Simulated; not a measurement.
# The false plateau in GW convergence: Germanium (Fd-3m, 2 atoms a cell), part 2 of 2

Can the band sum of G0W0 be converged at a fixed screening cutoff? A test on Germanium (Fd-3m, 2 atoms a cell).

G0W0 on r2SCAN, plane waves, PAW; PAW set soft_1. Known limits of the many-body steps: not at the basis limit; mesh may overstate the screening; screening runs away on this mesh; no spin-orbit coupling; coarse k mesh.

So far. Step 7 (188 empty bands, screening to 150 eV): The G0W0 gap on the mesh is 0.767 eV.

**8. 335 empty bands, screening to 220 eV**

File input.yaml:

```yaml
crystal:
  lattice:
    - [0.0, 2.82891, 2.82891]
    - [2.82891, 0.0, 2.82891]
    - [2.82891, 2.82891, 0.0]
  atoms:
    - { symbol: Ge, position: [0.0, 0.0, 0.0] }
    - { symbol: Ge, position: [0.25, 0.25, 0.25] }
kpoints:
  mp_grid: { grid: [6, 6, 6] }
hamiltonian:
  xc: r2scan
  pseudopotentials: { kind: paw, paw: { folder: soft_1 } }
scf:
  occupations: { method: fixed }
gw:
  n_empty_bands: 335
  ecut_chi: 220
  qp_bands: [v2, c2]
  qp_kpoints: band_edges
  screening: { model: contour_deformation }
```

Launch:

```bash
dft run input.yaml --threads 4 --pin off --max-ram 138240MiB --backend cuda --events-out ev --progress --plain --runs-dir out --devices 1 --max-vram 26GiB
```

Numbers of over 12 decimals in the logs are rounded to 6 here.

The log of the run:

```text
GPUs: using 1 of 1 available (devices: 1).
[...]
GPU FFT provider: cuFFT
GPU libraries: cuBLAS 13.8.2, cuFFT 12.4.0, cuSOLVER 12.3.4
Crystal: 2 atoms, lattice volume = 45.278 Å³
Basis set: ecut = 500 eV, 1139 PW (Γ), exchange–correlation on 120×120×120 points (64 copies of the dense FFT grid, shifted against one another)
Bands: 18, of which v1, the nominal top of the filled ones, is band 14 counted from 1 (13 counted from 0)
[...]
1    16     11.8074    -8.5380    -4.3716   -12.8764  0.7501    11.7743    11.7742  root
[...]
15    13      4.4752   -14.6161     1.9627   -12.3035  0.7233     4.1171     4.1252  root
    15    14      4.4752   -14.6161     1.9627   -12.3035  0.7233     4.1171     4.1252  root
    15    15     11.3405    -7.6957    -4.3389   -11.8713  0.7572    11.1782    11.1772  root
    15    16     11.3405    -7.6957    -4.3389   -11.8713  0.7572    11.1782    11.1772  root
[key lines of the parts left out:]
SCF converged after 6 iterations
Free energy (F): -8605.791342 eV
Fermi energy:    8.352473 eV
```

Wall time 23 s (1 × NVIDIA H100 80GB HBM3 (shared by 3 runs) with 4 threads of AMD EPYC 7R13 (Zen 3), shared host); peak memory 1.6 GiB; 44 s of CPU time.

The G0W0 gap on the mesh is 0.716 eV.

**9. 102 empty bands, screening to 300 eV**

Edit input.yaml of step 8 so:

```diff
@@ -16,4 +16,4 @@
 gw:
-  n_empty_bands: 335
-  ecut_chi: 220
+  n_empty_bands: 102
+  ecut_chi: 300
   qp_bands: [v2, c2]
```

The log of the run:

```text
GPUs: using 1 of 1 available (devices: 1).
[...]
GPU FFT provider: cuFFT
GPU libraries: cuBLAS 13.8.2, cuFFT 12.4.0, cuSOLVER 12.3.4
Crystal: 2 atoms, lattice volume = 45.278 Å³
Basis set: ecut = 500 eV, 1139 PW (Γ), exchange–correlation on 120×120×120 points (64 copies of the dense FFT grid, shifted against one another)
Bands: 18, of which v1, the nominal top of the filled ones, is band 14 counted from 1 (13 counted from 0)
[...]
1    16     11.8074    -8.5380    -4.1979   -12.8764  0.7494    11.9489    11.9479  root
[...]
15    13      4.4752   -14.6161     2.1026   -12.3035  0.7226     4.2630     4.2652  root
    15    14      4.4752   -14.6161     2.1026   -12.3035  0.7226     4.2630     4.2652  root
    15    15     11.3405    -7.6957    -4.1661   -11.8713  0.7565    11.3500    11.3500  root
    15    16     11.3405    -7.6957    -4.1661   -11.8713  0.7565    11.3500    11.3500  root
[key lines of the parts left out:]
SCF converged after 6 iterations
Free energy (F): -8605.791342 eV
Fermi energy:    8.352473 eV
```

The job ended after 13 s (1 × NVIDIA H100 80GB HBM3 (shared by 3 runs) with 4 threads; peak memory 2 GiB).

The G0W0 gap on the mesh is 0.795 eV.

**10. 534 empty bands, screening to 300 eV**

Edit input.yaml of step 9 so:

```diff
@@ -16,3 +16,3 @@
 gw:
-  n_empty_bands: 102
+  n_empty_bands: 534
   ecut_chi: 300
```

The log of the run:

```text
GPUs: using 1 of 1 available (devices: 1).
[...]
GPU FFT provider: cuFFT
GPU libraries: cuBLAS 13.8.2, cuFFT 12.4.0, cuSOLVER 12.3.4
Crystal: 2 atoms, lattice volume = 45.278 Å³
Basis set: ecut = 500 eV, 1139 PW (Γ), exchange–correlation on 120×120×120 points (64 copies of the dense FFT grid, shifted against one another)
Bands: 18, of which v1, the nominal top of the filled ones, is band 14 counted from 1 (13 counted from 0)
[...]
1    16     11.8074    -8.5380    -4.3970   -12.8764  0.7501    11.7490    11.7488  root
[...]
15    13      4.4752   -14.6161     1.9420   -12.3035  0.7233     4.0948     4.1046  root
    15    14      4.4752   -14.6161     1.9420   -12.3035  0.7233     4.0948     4.1046  root
    15    15     11.3405    -7.6957    -4.3663   -11.8713  0.7572    11.1512    11.1498  root
    15    16     11.3405    -7.6957    -4.3663   -11.8713  0.7572    11.1512    11.1498  root
[key lines of the parts left out:]
SCF converged after 6 iterations
Free energy (F): -8605.791342 eV
Fermi energy:    8.352473 eV
```

The job ended after 37 s (1 × NVIDIA H100 80GB HBM3 (shared by 3 runs) with 4 threads; peak memory 2.2 GiB; 70 s of CPU time).

The G0W0 gap on the mesh is 0.679 eV.

**11. The grid**

Start r2SCAN, 6×6×6 mesh. Times are wall times on 1 × NVIDIA H100 80GB HBM3 (shared by 3 runs) with 4 threads of AMD EPYC 7R13 (Zen 3), shared host, good to a factor of about two.

```
cutoff (eV)  plane waves at q = 0  bands summed  gap (eV)  Σc valence (eV)  Σc conduction (eV)   time
         50                    27            50     0.734             1.13               -3.18  9.9 s
         50                    27           202     0.724             0.90               -3.42  8.9 s
        100                   113           116     0.794             0.72               -3.52   11 s
        100                   113           548     0.753             0.60               -3.69   24 s
        150                   169            50     0.796             1.05               -3.20   12 s
        150                   169           202     0.767             0.59               -3.68   13 s
        220                   331           349     0.716             0.52               -3.81   23 s
        300                   531           116     0.795             0.72               -3.53   13 s
        300                   531           548     0.679             0.49               -4.23   37 s
```

**12. Outcome**

```
50 bands, 50 eV   : 0.734 eV
202 bands, 50 eV  : 0.724 eV
116 bands, 100 eV : 0.794 eV
548 bands, 100 eV : 0.753 eV
50 bands, 150 eV  : 0.796 eV
202 bands, 150 eV : 0.767 eV
349 bands, 220 eV : 0.716 eV
116 bands, 300 eV : 0.795 eV
548 bands, 300 eV : 0.679 eV
mesh and start    : 6×6×6, r2SCAN
```

What this shows: At 50 eV, going from 50 to 202 bands moves the gap by −0.01 eV. At 100 eV, going from 116 to 548 bands moves the gap by −0.04 eV. At 150 eV, going from 50 to 202 bands moves the gap by −0.03 eV. At 300 eV, going from 116 to 548 bands moves the gap by −0.12 eV. At 50 bands, raising the cutoff from 50 to 150 eV moves it by +0.06 eV. At 202 bands, raising the cutoff from 50 to 150 eV moves it by +0.04 eV. At 116 bands, raising the cutoff from 100 to 300 eV moves it by +0.001 eV. At 548 bands, raising the cutoff from 100 to 300 eV moves it by −0.07 eV. Gaps are over the mesh's points; an edge off the mesh would be missed. A low cutoff hides what high bands add, so a band series at one cutoff can look settled before the gap is. The 6×6×6 mesh is coarse for this cell (its supercell is 24 Å along the shortest edge). The RPA ε∞ on it, from the r2SCAN start, is 90.51; such meshes misread the long-range screening, most where the gap is narrow. On this mesh the RPA ε∞ passes 90, more than nearly any semiconductor shows; a coarse mesh does this where one point with a narrow direct gap carries much weight. The screening is then too strong, and the G0W0 gap should not be taken as the material's. The many-body steps are scalar-relativistic: spin-orbit coupling is not in them.

[Paths, hosts, dates, memory and timing lines, banners, echoed tables and standing remarks are left out of the program output.]

[Logs are printed without paths, hosts, clocks, repeated set-up lines and the standing remarks that a program may print on its own settings, such as how far it seeks lower states.]

[Runs of the session that timed out or met a known fault of the program may be left out.]

[Cells called generated may have been cut or substituted from an entry of the Crystallography Open Database or the Materials Project.]

[Hosts, paths, dates, database ids (printed as entryN), source tags and the programs' standing remarks are cut or masked in the printed files.]
